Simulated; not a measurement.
# V_K in KTaO3 (Pm-3m), charge 0

One charge state (0) of a vacancy in KTaO3 (Pm-3m), run in a cell of 40 host atoms with 1 K taken out.

Method: plane-wave PAW DFT, LDA; relaxation and single points of a defect supercell.

## 1. The structure

The cell holds 39 atoms: 8 Ta, 24 O and 7 K. Cell: a = 7.904 Å, b = 7.904 Å, c = 7.904 Å, α = 90.0°, β = 90.0°, γ = 90.0°. It derives from KTaO3 (space group Pm-3m). Nearest the centre at fractional (0.250, 0.250, 0.250): O2 at 2.79 Å, O3 at 2.79 Å, O4 at 2.79 Å, O22 at 2.79 Å, O23 at 2.79 Å, O7 at 2.79 Å, O33 at 2.79 Å, O9 at 2.79 Å.

Coordinates:

```xyz
39
Lattice="7.9040 0.0000 0.0000 0.0000 7.9040 0.0000 0.0000 0.0000 7.9040" Properties=species:S:1:pos:R:3 pbc="T T T"
Ta    0.0000    0.0000    0.0000
O     0.0000    1.9760    0.0000
O     0.0000    0.0000    1.9760
O     1.9760    0.0000    0.0000
K     1.9760    1.9760    5.9280
Ta    0.0000    0.0000    3.9520
O     0.0000    1.9760    3.9520
O     0.0000    0.0000    5.9280
O     1.9760    0.0000    3.9520
K     1.9760    5.9280    1.9760
Ta    0.0000    3.9520    0.0000
O     0.0000    5.9280    0.0000
O     0.0000    3.9520    1.9760
O     1.9760    3.9520    0.0000
K     1.9760    5.9280    5.9280
Ta    0.0000    3.9520    3.9520
O     0.0000    5.9280    3.9520
O     0.0000    3.9520    5.9280
O     1.9760    3.9520    3.9520
K     5.9280    1.9760    1.9760
Ta    3.9520    0.0000    0.0000
O     3.9520    1.9760    0.0000
O     3.9520    0.0000    1.9760
O     5.9280    0.0000    0.0000
K     5.9280    1.9760    5.9280
Ta    3.9520    0.0000    3.9520
O     3.9520    1.9760    3.9520
O     3.9520    0.0000    5.9280
O     5.9280    0.0000    3.9520
K     5.9280    5.9280    1.9760
Ta    3.9520    3.9520    0.0000
O     3.9520    5.9280    0.0000
O     3.9520    3.9520    1.9760
O     5.9280    3.9520    0.0000
K     5.9280    5.9280    5.9280
Ta    3.9520    3.9520    3.9520
O     3.9520    5.9280    3.9520
O     3.9520    3.9520    5.9280
O     5.9280    3.9520    3.9520
```

Known beforehand: the electronic dielectric constant, 5.45, and the static one, 231.95, computed on the host (DFPT, LDA).

The cell's shortest repeat is 7.9 Å.

The run is spin-polarised, with the moment locked to 1 μB.

## 2. Geometry, LDA

The atoms start from small random displacements, which break the site symmetry. Forces are taken at one point at (¼, ¼, ¼). The electron count is odd, so at least one spin is unpaired; this run locks the moment at 1 μB.

q0_M1.relax/input.yaml reads:

```yaml
crystal:
  lattice:
    - [3.95197806, 0.0, 0.0]
    - [0.0, 3.95197806, 0.0]
    - [0.0, 0.0, 3.95197806]
  atoms:
    - { symbol: K, position: [0.5, 0.5, 0.5] }
    - { symbol: Ta, position: [0.0, 0.0, 0.0] }
    - { symbol: O, position: [0.0, 0.5, 0.0] }
    - { symbol: O, position: [0.0, 0.0, 0.5] }
    - { symbol: O, position: [0.5, 0.0, 0.0] }
  supercell: [2, 2, 2]
  defects: [{ vacancy: 0 }]
basis:
  ecutwfc: 420
  xc_grid: 2
hamiltonian:
  xc: lda
kpoints:
  mp_grid: { grid: [1, 1, 1], shift: [0.25, 0.25, 0.25] }
magnetization:
  spin_polarized: true
  initial_magnetization: 1
  spin_locking: { lock_magnetization: hard }
scf:
  occupations: { method: fixed }
  max_iter: 60
output:
  forces: true
  charged_corrections: { epsilon: 5.45, static_epsilon: 231.95 }
relax:
  f_tol: 0.03
  max_steps: 80
  random_displacement: { seed: 7162 }
checkpoint:
  write: "../q0_M1.relax.run"
  compress: false
  write_wavefunctions: true
  write_every: 100000
```

Launch:

```
dft run input.yaml --threads 2 --pin off --max-ram 3768MiB --backend cpu --events-out ev --progress --plain --runs-dir out
```

Numbers of over 12 decimals in the logs are rounded to 6 here.

Output:

```text
[... repeated set-up lines and file paths are left out, and long positions are rounded to six places ...]
Engine: dft, aarch64-unknown-linux-gnu
Pseudopotentials: kind: paw
Pseudopotential: Ta, paw, valence charge 13, recommended cutoff 420 eV (normal), Ta.paw
Pseudopotential: O, paw, valence charge 6, recommended cutoff 420 eV (normal), O.paw
Pseudopotential: K, paw, valence charge 9, recommended cutoff 420 eV (normal), K.paw
Functional definition: SPW92
  exchange = slater_x
  correlation = pw_c
Crystal: 39 atoms, lattice volume = 493.780 Å³
Basis set: ecut = 420 eV, 9771 PW (Γ), exchange–correlation on 108×108×108 points (8 copies of the dense FFT grid, shifted against one another)
Bands: 195, of which v1, the nominal top of the filled ones, is band 156 counted from 1 (155 counted from 0)
Symmetry: 1 space group operations
k-points: 1
Non-local potential: Ta, projectors of the file, l = 0: 3, l = 1: 2, l = 2: 2, l = 3: 1
Non-local potential: O, projectors of the file, l = 0: 2, l = 1: 2, l = 2: 1
Non-local potential: K, projectors of the file, l = 0: 3, l = 1: 2, l = 2: 2
PAW form: soft (Blöchl's): semilocal exchange-correlation on the pseudo side does not see the compensation charge
PAW frozen core: Ta, regenerated for the run's functional, and the local potential with it (the file was generated under x = pbe(κ = 0.804, μ = 0.219515), c = pbe(β = 0.066725))
PAW frozen core: O, regenerated for the run's functional, and the local potential with it (the file was generated under x = pbe(κ = 0.804, μ = 0.219515), c = pbe(β = 0.066725))
PAW frozen core: K, regenerated for the run's functional, and the local potential with it (the file was generated under x = pbe(κ = 0.804, μ = 0.219515), c = pbe(β = 0.066725))
PAW one-centre angular grid: Ta, 590 points (default); XC on 64 Gauss nodes
PAW one-centre angular grid: O, 110 points (default); XC on 64 Gauss nodes
PAW one-centre angular grid: K, 110 points (default); XC on 64 Gauss nodes
Initial density: superposition of atomic densities (chi_scale 0.1, normalization cell, long waves kept (reshape's long-wave potential 0.23 eV rms))
Starting moments: Σ|m| = 1 μB on 39 of 39 sites
Initial wavefunctions: pseudopotential atomic-orbital guess
Functional: x = slater, c = lda
SCF iter   1: F=—  HF=-101312.184440 eV  |F-HF|=—  |Δ(HF+E_count)|=         —  Δρ=3.21e-2 (↑2.82e-2 ↓3.21e-2)  dr2=2.02e1  dr2_m=1.42e-1  M=1.000 μB ∫|m|=1.057 μB  β_m=0.30  ethr=3.10e-3  ⟨swp⟩=5.0  Hψ=1268  notcnv=0  defer=68
preconditioner: auto → Resta (q_TF=auto, 2.526 Å⁻¹)  ε∞=4.6  [insulator: Δε(μ)=0.087 eV  Ē_g=13.483 eV  n_scr=146 (ndim 8)  ℏωp=25.5 eV  f_vac=0.017  ε∞_Penn≈4.6]
spin=Collinear: Resta preconditioning applied to the charge; magnetization (m = ρ↑ − ρ↓) channel mixes plain (no charge-response kernel on spin).
SCF iter   2: F=—  HF=-101308.977611 eV  |F-HF|=—  |Δ(HF+E_count)|=    3.21e0  Δρ=2.20e-2 (↑1.96e-2 ↓2.20e-2)  dr2=9.09e0  dr2_m=6.95e-2  M=1.000 μB ∫|m|=1.086 μB  β_m=0.52  ethr=3.10e-3  ⟨swp⟩=2.0  Hψ=570  notcnv=0  defer=70
SCF iter   3: F=—  HF=-101307.428080 eV  |F-HF|=—  |Δ(HF+E_count)|=    1.55e0  Δρ=2.63e-2 (↑1.23e-2 ↓2.63e-2)  dr2=8.41e0  dr2_m=3.40e-1  M=1.000 μB ∫|m|=1.203 μB  β_m=0.44  ethr=2.92e-3  ⟨swp⟩=2.0  Hψ=584  notcnv=0  defer=66
SCF iter   4: F=—  HF=-101306.178119 eV  |F-HF|=—  |Δ(HF+E_count)|=    1.25e0  Δρ=1.29e-2 (↑3.82e-3 ↓1.29e-2)  dr2=1.47e0  dr2_m=1.64e-1  M=1.000 μB ∫|m|=1.229 μB  β_m=0.50  ethr=2.70e-3  ⟨swp⟩=2.0  Hψ=472  notcnv=0  defer=70
SCF iter   5: F=—  HF=-101306.107291 eV  |F-HF|=—  |Δ(HF+E_count)|=   7.08e-2  Δρ=1.07e-2 (↑3.91e-3 ↓1.07e-2)  dr2=1.02e0  dr2_m=9.39e-2  M=1.000 μB ∫|m|=1.223 μB  β_m=0.46  ethr=4.72e-4  ⟨swp⟩=2.0  Hψ=515  notcnv=0  defer=75
SCF iter   6: F=—  HF=-101306.040493 eV  |F-HF|=—  |Δ(HF+E_count)|=   6.68e-2  Δρ=1.09e-2 (↑2.47e-3 ↓1.09e-2)  dr2=9.33e-1  dr2_m=1.23e-1  M=1.000 μB ∫|m|=1.243 μB  β_m=0.44  ethr=3.28e-4  ⟨swp⟩=2.0  Hψ=373  notcnv=0  defer=75
SCF iter   7: F=—  HF=-101306.013668 eV  |F-HF|=—  |Δ(HF+E_count)|=   2.68e-2  Δρ=5.39e-3 (↑2.27e-3 ↓5.39e-3)  dr2=2.80e-1  dr2_m=2.06e-2  M=1.000 μB ∫|m|=1.225 μB  β_m=0.40  ethr=3.00e-4  ⟨swp⟩=2.0  Hψ=334  notcnv=0  defer=72
SCF iter   8: F=—  HF=-101305.986340 eV  |F-HF|=—  |Δ(HF+E_count)|=   2.73e-2  Δρ=3.99e-3 (↑9.89e-4 ↓3.99e-3)  dr2=1.34e-1  dr2_m=1.63e-2  M=1.000 μB ∫|m|=1.231 μB  β_m=0.45  ethr=9.00e-5  ⟨swp⟩=2.0  Hψ=393  notcnv=0  defer=75
SCF iter   9: F=—  HF=-101305.980301 eV  |F-HF|=—  |Δ(HF+E_count)|=   6.04e-3  Δρ=2.37e-3 (↑5.90e-4 ↓2.37e-3)  dr2=4.15e-2  dr2_m=5.67e-3  M=1.000 μB ∫|m|=1.234 μB  β_m=0.48  ethr=4.29e-5  ⟨swp⟩=1.5  Hψ=371  notcnv=0  defer=69
SCF iter  10: F=—  HF=-101305.979202 eV  |F-HF|=—  |Δ(HF+E_count)|=   1.10e-3  Δρ=1.48e-3 (↑4.22e-4 ↓1.48e-3)  dr2=1.73e-2  dr2_m=2.27e-3  M=1.000 μB ∫|m|=1.236 μB  β_m=0.46  ethr=1.34e-5  ⟨swp⟩=2.0  Hψ=405  notcnv=0  defer=75
SCF iter  11: F=—  HF=-101305.979796 eV  |F-HF|=—  |Δ(HF+E_count)|=   5.94e-4  Δρ=7.31e-4 (↑2.48e-4 ↓7.31e-4)  dr2=3.53e-3  dr2_m=5.71e-4  M=1.000 μB ∫|m|=1.237 μB  β_m=0.50  ethr=5.57e-6  ⟨swp⟩=2.0  Hψ=378  notcnv=0  defer=74
SCF iter  12: F=—  HF=-101305.980109 eV  |F-HF|=—  |Δ(HF+E_count)|=   3.12e-4  Δρ=4.65e-4 (↑1.70e-4 ↓4.65e-4)  dr2=2.08e-3  dr2_m=1.70e-4  M=1.000 μB ∫|m|=1.236 μB  β_m=0.44  ethr=1.14e-6  ⟨swp⟩=2.0  Hψ=494  notcnv=0  defer=74
SCF iter  13: F=—  HF=-101305.980139 eV  |F-HF|=—  |Δ(HF+E_count)|=   3.01e-5  Δρ=2.17e-4 (↑7.39e-5 ↓2.17e-4)  dr2=4.63e-4  dr2_m=4.64e-5  M=1.000 μB ∫|m|=1.236 μB  β_m=0.50  ethr=6.69e-7  ⟨swp⟩=2.0  Hψ=339  notcnv=0  defer=74
SCF iter  14: F=—  HF=-101305.980204 eV  |F-HF|=—  |Δ(HF+E_count)|=   6.49e-5  Δρ=8.49e-5 (↑4.89e-5 ↓8.49e-5)  dr2=9.98e-5  dr2_m=4.39e-6  M=1.000 μB ∫|m|=1.236 μB  β_m=0.58  ethr=1.49e-7  ⟨swp⟩=2.0  Hψ=339  notcnv=0  defer=74
SCF iter  15: F=—  HF=-101305.980260 eV  |F-HF|=—  |Δ(HF+E_count)|=   5.57e-5  Δρ=1.22e-4 (↑4.51e-5 ↓1.22e-4)  dr2=1.50e-4  dr2_m=1.22e-5  M=1.000 μB ∫|m|=1.236 μB  β_m=0.46  ethr=3.21e-8  ⟨swp⟩=2.0  Hψ=533  notcnv=0  defer=74
SCF iter  16: F=—  HF=-101305.980269 eV  |F-HF|=—  |Δ(HF+E_count)|=   9.37e-6  Δρ=6.44e-5 (↑1.56e-5 ↓6.44e-5)  dr2=2.94e-5  dr2_m=4.67e-6  M=1.000 μB ∫|m|=1.236 μB  β_m=0.44  ethr=3.21e-8  ⟨swp⟩=2.0  Hψ=439  notcnv=0  defer=74
SCF iter  17: F=—  HF=-101305.980272 eV  |F-HF|=—  |Δ(HF+E_count)|=   3.21e-6  Δρ=4.90e-5 (↑1.21e-5 ↓4.90e-5)  dr2=1.91e-5  dr2_m=2.49e-6  M=1.000 μB ∫|m|=1.236 μB  β_m=0.36  ethr=7.23e-9  ⟨swp⟩=3.0  Hψ=844  notcnv=0
[...]
SCF iter  12: F=—  HF=-101307.081821 eV  |F-HF|=—  |Δ(HF+E_count)|=   4.32e-9  Δρ=4.19e-6 (↑6.40e-7 ↓4.19e-6)  dr2=1.43e-7  dr2_m=1.67e-8  M=1.000 μB ∫|m|=1.246 μB  β_m=0.33  ethr=1.86e-11  ⟨swp⟩=2.0  Hψ=467  notcnv=0  defer=66  recentre
SCF iter  13: F=-101307.081821 eV  HF=-101307.081821 eV  |F-HF|=2.33e-10  |Δ(HF+E_count)|=   6.39e-9  Δρ=4.87e-7 (↑3.52e-7 ↓4.87e-7)  dr2=3.81e-9  dr2_m=2.22e-10  M=1.000 μB ∫|m|=1.246 μB  ethr=1.86e-11  ⟨swp⟩=2.0  Hψ=809  notcnv=0
SCF 5 converged in 13 iterations: F = -101307.081821 eV  dr2 = 3.81e-9
relax step   5: F+E_penalty+E_count = -101307.08182105 eV  Δ(F+E_penalty+E_count) = -2.167e-3 eV  max|allowed force component| = 1.839e-2 eV/Å  Δτ_max = 0.0110 Å  (13 SCF iters, accepted)
NSCF: frozen V_eff on 1 k-points
the band table was solved once a step of the walk had ended and its energy, with any forces and stress, was formed, with the checks that follow a solve (1819 applications of the Hamiltonian). They found nothing against the state; [...]
SCF converged after 13 iterations
Stability checked in part: among states of this total moment the steps that led to this state did not find it unstable. No probe was made; neither looks for a lower state of another moment (fixed_total_moment; see scf.lower_state_search)
Magnetization: 1.0000 μB (156.0000 up, 155.0000 down)
Absolute magnetization: 1.2462 μB (∫|ρ↑−ρ↓|, with the PAW one-centre terms)
Spin contamination: 0.0011 ħ² per cell (⟨S²⟩ above its minimum at these occupations)
Per-site moments (μB) at R_I (Å): [(-0.00508299, 0.809939), (0.034000, 0.809502), (0.034101, 0.809939), [... 36 left out ...]
Free energy (F): -101307.081821 eV
Harris-Foulkes:  -101307.081821 eV  (|F-HF|=2.33e-10)
Internal energy: -101307.081821 eV  (E = F + TS)
E sigma→0 (E₀):  -101307.081821 eV
Fermi energy:    7.986050 (↑ 7.918341, ↓ 7.986050) eV
--- Per-component energies (eV) ---
  E_band       = -2132.678280
  E_kinetic    = 8884.112935
  E_local      = -18341.799180  (includes V_loc(G=0)·N_el)
  E_nonlocal   = 1467.334481
  E_hartree    = 6459.785127
  E_xc         = -4406.814989
  E_vxc        = -5016.369586  (∫ρ·V_xc dr)
  E_paw        = -73925.241787  (= ΣΔE_a)
  E_vpaw       = -2045.588319  (= ΣTr[D̂ρ^β])
  E_aug_tail   = 0.059742  (compensation charges beyond the density's cutoff)
  E_ewald      = -21450.717988
  E_core_change = 6.199838  (= ΣΔE_core)
  E_smearing   = -0.000000  (= −TS)
  E_closure    = 0.000000  (closes the sum)
  Σ components = -101307.081821   (vs F -101307.081821, Δ=0.00e0)
--- Forces (eV/Å), atoms counted from 1 ---
  atom   1  Ta     0.01838815     0.01402972     0.01135864
  atom   2  O     -0.00673136    -0.00722081    -0.00330613
  atom   3  O     -0.00332031    -0.00044479    -0.00426559
  atom   4  O     -0.00508820    -0.00397181    -0.00463824
  atom   5  K     -0.00137819     0.00102490    -0.00024588
  atom   6  Ta     0.00194846     0.00366719     0.00802096
  atom   7  O      0.00248190    -0.00233614    -0.00256330
  atom   8  O      0.00106139    -0.00093021    -0.00369582
  atom   9  O      0.00177535    -0.00085976    -0.00085446
  atom  10  K     -0.00105904     0.00003312    -0.00043041
  atom  11  Ta     0.00589376     0.01373760     0.00733214
  atom  12  O     -0.00533622    -0.00869817    -0.00301988
  atom  13  O      0.00045312    -0.00236149     0.00229415
  atom  14  O     -0.00077846    -0.00369130     0.00225239
  atom  15  K     -0.00389646    -0.00143691    -0.00134377
  atom  16  Ta    -0.00438137     0.00484057    -0.00157241
  atom  17  O      0.00256193    -0.00078071    -0.00216880
  atom  18  O     -0.00134757    -0.00465803    -0.00186505
  atom  19  O      0.00240580     0.00120400     0.00224973
  atom  20  K     -0.00147165    -0.00029067    -0.00013868
  atom  21  Ta     0.00312631     0.01023969     0.00201675
  atom  22  O     -0.00163339    -0.00183893     0.00088770
  atom  23  O     -0.00069152     0.00065674     0.00450502
  atom  24  O     -0.00359116    -0.00335581    -0.00164226
  atom  25  K      0.00006865     0.00058674     0.00020733
  atom  26  Ta    -0.00637722    -0.00005342    -0.00491302
  atom  27  O      0.00342651     0.00518948     0.00120754
  atom  28  O      0.00076108     0.00042601     0.00167606
  atom  29  O      0.00216232    -0.00181052    -0.00195283
  atom  30  K      0.00118710     0.00125858     0.00023033
  atom  31  Ta     0.00072533    -0.00714145    -0.00445683
  atom  32  O     -0.00108313     0.00008430    -0.00101005
  atom  33  O      0.00255644     0.00314403     0.00288923
  atom  34  O     -0.00071725    -0.00313260    -0.00006049
  atom  35  K      0.00026804    -0.00064926    -0.00148182
  atom  36  Ta    -0.01003919    -0.00935030    -0.00603448
  atom  37  O      0.00116029     0.00012327     0.00093526
  atom  38  O      0.00130799     0.00511420     0.00283344
  atom  39  O      0.00521311    -0.00035878     0.00075617
  max |Σ_I F_I| component: 1.17e-5 eV/Å
--- Band table (eV) ---
  k-point 0 ↑: bands = ["-59.0613", "-59.0605", "-59.0598", "-59.0593", [... 187 left out ...] "16.9117", "16.9722", "16.9728", "17.4942"]
  k-point 0 ↓: bands = ["-59.0659", "-59.0651", "-59.0646", "-59.0640", [... 187 left out ...] "16.9251", "16.9926", "16.9932", "17.5084"]
--- Relaxed structure (5 steps of the walk, 4 accepted, 0 SCFs on fresh bases) ---
  F+E_penalty+E_count = -101307.08182105 eV   max|allowed force component| = 1.839e-2 eV/Å
  atoms:
    - { symbol: Ta, position: [0.000907, 0.001889, 0.000487] }
    - { symbol: O, position: [-0.003547, 0.250380, -0.004160] }
    - { symbol: O, position: [-0.003755, -0.002645, 0.248820] }
    - { symbol: O, position: [0.249288, -0.002565, -0.004124] }
    - { symbol: K, position: [0.249476, 0.250411, 0.748961] }
    - { symbol: Ta, position: [0.000903, 0.001817, 0.497174] }
    - { symbol: O, position: [-0.003213, 0.250568, 0.501786] }
    - { symbol: O, position: [-0.000866, 0.000262, 0.748802] }
    - { symbol: O, position: [0.249455, -0.002102, 0.501678] }
    - { symbol: K, position: [0.249442, 0.750458, 0.248960] }
    - { symbol: Ta, position: [0.000783, 0.498587, 0.000246] }
    - { symbol: O, position: [-0.000663, 0.750400, -0.001190] }
    - { symbol: O, position: [-0.003125, 0.503280, 0.248997] }
    - { symbol: O, position: [0.249529, 0.503366, -0.003688] }
    - { symbol: K, position: [0.249547, 0.750516, 0.748984] }
    - { symbol: Ta, position: [0.001079, 0.498957, 0.497422] }
    - { symbol: O, position: [-0.000696, 0.750567, 0.499182] }
    - { symbol: O, position: [-0.000555, 0.500817, 0.749028] }
    - { symbol: O, position: [0.249692, 0.503802, 0.502230] }
    - { symbol: K, position: [0.749468, 0.250470, 0.248939] }
    - { symbol: Ta, position: [0.497627, 0.001868, 0.000460] }
    - { symbol: O, position: [0.502237, 0.250574, -0.003636] }
    - { symbol: O, position: [0.502168, -0.002146, 0.249001] }
    - { symbol: O, position: [0.749272, 0.000365, -0.001267] }
    - { symbol: K, position: [0.749416, 0.250447, 0.748951] }
    - { symbol: Ta, position: [0.498075, 0.002059, 0.497598] }
    - { symbol: O, position: [0.502658, 0.250716, 0.502232] }
    - { symbol: O, position: [0.499555, 0.000414, 0.749018] }
    - { symbol: O, position: [0.749456, 0.000500, 0.499168] }
    - { symbol: K, position: [0.749407, 0.750409, 0.248948] }
    - { symbol: Ta, position: [0.497911, 0.499043, 0.000553] }
    - { symbol: O, position: [0.499690, 0.750571, -0.001078] }
    - { symbol: O, position: [0.502712, 0.503733, 0.249205] }
    - { symbol: O, position: [0.749546, 0.500784, -0.001088] }
    - { symbol: K, position: [0.749428, 0.750468, 0.748990] }
    - { symbol: Ta, position: [0.497766, 0.498754, 0.497235] }
    - { symbol: O, position: [0.499802, 0.750764, 0.499329] }
    - { symbol: O, position: [0.499814, 0.500753, 0.749230] }
    - { symbol: O, position: [0.749704, 0.500852, 0.499317] }
```

Wall time 3.6 min (2 threads of Arm Neoverse N1, shared host); peak memory 1.2 GiB; 7.1 min of CPU time.

Relaxation path:

| step | energy less that of the first step (eV) | largest force component (eV/Å) |
| --- | --- | --- |
| 1 | 0.0000 | 2.5512 |
| 2 | -0.8450 | 0.7671 |
| 3 | -1.0994 | 0.0490 |
| 4 | -1.0960 | 0.1693 |
| 5 | -1.1015 | 0.0184 |

Relaxation step 4 was tried and not accepted.

The atoms that moved most (Å, from the sites as typed, ahead of the random displacement, the mean shift of all atoms taken out):

| atom | dx | dy | dz | length |
| --- | --- | --- | --- | --- |
| O19 | 0.002 | 0.026 | 0.026 | 0.036 |
| O33 | 0.026 | 0.025 | 0.002 | 0.036 |
| O27 | 0.025 | 0.002 | 0.026 | 0.036 |
| O3 | -0.025 | -0.025 | -0.001 | 0.036 |
| O4 | -0.001 | -0.024 | -0.025 | 0.035 |
| O2 | -0.024 | -0.001 | -0.025 | 0.035 |
| O14 | 0.000 | 0.023 | -0.021 | 0.031 |
| O7 | -0.021 | 0.000 | 0.022 | 0.031 |

Final coordinates:

```xyz
39
Lattice="7.9040 0.0000 0.0000 0.0000 7.9040 0.0000 0.0000 0.0000 7.9040" Properties=species:S:1:pos:R:3 pbc="T T T"
Ta    0.0072    0.0149    0.0039
O    -0.0280    1.9790   -0.0329
O    -0.0297   -0.0209    1.9667
O     1.9704   -0.0203   -0.0326
K     1.9718    1.9792    5.9198
Ta    0.0071    0.0144    3.9296
O    -0.0254    1.9805    3.9661
O    -0.0068    0.0021    5.9185
O     1.9717   -0.0166    3.9652
K     1.9716    5.9316    1.9678
Ta    0.0062    3.9408    0.0019
O    -0.0052    5.9311   -0.0094
O    -0.0247    3.9779    1.9681
O     1.9723    3.9786   -0.0292
K     1.9724    5.9320    5.9199
Ta    0.0085    3.9437    3.9316
O    -0.0055    5.9325    3.9455
O    -0.0044    3.9584    5.9203
O     1.9736    3.9820    3.9696
K     5.9238    1.9797    1.9676
Ta    3.9332    0.0148    0.0036
O     3.9697    1.9805   -0.0287
O     3.9691   -0.0170    1.9681
O     5.9222    0.0029   -0.0100
K     5.9234    1.9795    5.9197
Ta    3.9368    0.0163    3.9330
O     3.9730    1.9817    3.9696
O     3.9485    0.0033    5.9202
O     5.9237    0.0040    3.9454
K     5.9233    5.9312    1.9677
Ta    3.9355    3.9444    0.0044
O     3.9495    5.9325   -0.0085
O     3.9734    3.9815    1.9697
O     5.9244    3.9582   -0.0086
K     5.9234    5.9317    5.9200
Ta    3.9343    3.9421    3.9301
O     3.9504    5.9340    3.9467
O     3.9505    3.9579    5.9219
O     5.9256    3.9587    3.9466
```

The largest force component ends at 0.0184 eV/Å, within the tolerance of 0.03 eV/Å. The energy fell by 1.10 eV, counted from the randomly displaced start.

The atoms nearest to the centre after the run:

| atom | distance (Å) |
| --- | --- |
| O9 | 2.816 |
| O23 | 2.819 |
| O27 | 2.822 |
| O7 | 2.822 |
| O22 | 2.827 |
| O19 | 2.828 |
| O3 | 2.830 |
| O13 | 2.830 |
| O33 | 2.831 |
| O4 | 2.832 |
| O14 | 2.834 |
| O2 | 2.838 |

(Continued in part 2 of 2.)

[Logs are printed without paths, hosts, clocks, repeated set-up lines and the standing remarks that a program may print on its own settings, such as how far it seeks lower states.]

[Hosts, paths, dates, database ids (printed as entryN), source tags and the programs' standing remarks are cut or masked in the printed files.]

[A defect's name tells the site on which it was built; relaxed atoms can leave that site.]

[For some hosts the program warned that the k-mesh of the response run may be too coarse for force constants and the static dielectric constant; such warnings are not shown here.]
